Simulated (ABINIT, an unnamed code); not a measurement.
An input for ABINIT 10.8.3.22 (patched build) (Ca2H6Os (Fm-3m)):

```
acell 3*1.0 Angstrom
rprim 
  -0.000000000000 3.614821300000 3.614821300000
  3.614821300000 -0.000000000000 3.614821300000
  3.614821300000 3.614821300000 -0.000000000000
ntypat 3
znucl 20 1 76
natom 9
typat 1 1 2 2 2 2 2 2 3
xred 
  0.250000000000 0.250000000000 0.250000000000
  0.750000000000 0.750000000000 0.750000000000
  0.762819760000 0.237180240000 0.237180240000
  0.237180240000 0.762819760000 0.762819760000
  0.237180240000 0.762819760000 0.237180240000
  0.762819760000 0.237180240000 0.762819760000
  0.237180240000 0.237180240000 0.762819760000
  0.762819760000 0.762819760000 0.237180240000
  0.000000000000 0.000000000000 0.000000000000
pp_dirpath "pseudos"
pseudos "Ca.upf, H.upf, Os.upf"
ecut 33
ngkpt 6 6 6
nshiftk 1
shiftk 0 0 0
kptopt 1
chksymbreak 0
nband 29
occopt 1
tolvrs 1e-10
nstep 60
prtwf 0
optforces 0
optstress 0
indata_prefix "in"
outdata_prefix "out"
tmpdata_prefix "tmp"
```

```sh
abinit run.abi > log
```

Q: How long will it take on 1 MPI rank of Arm Neoverse V2, shared host, and how much memory?

It took 1.9 min; on shared hardware allow 58 s to 3.9 min. Peak host memory was 0.13 GiB.

[Paths, hosts, dates, memory and timing lines, banners, echoed tables and standing remarks are left out of the program output.]

[Logs are printed without paths, hosts, clocks, repeated set-up lines and the standing remarks that a program may print on its own settings, such as how far it seeks lower states.]

[Runs of the session that timed out or met a known fault of the program may be left out.]

[Hosts, paths, dates, database ids (printed as entryN), source tags and the programs' standing remarks are cut or masked in the printed files.]

[G0W0 gaps are taken among the corrected bands and points alone; a level outside them can change the order at an edge.]

[Where the unnamed code stands beside ABINIT at settings called matched, ABINIT's density can come from a denser mesh and the files from another edition; pairs whose starting gaps differed by over 0.03 eV were left out, so agreement reads better than it is.]
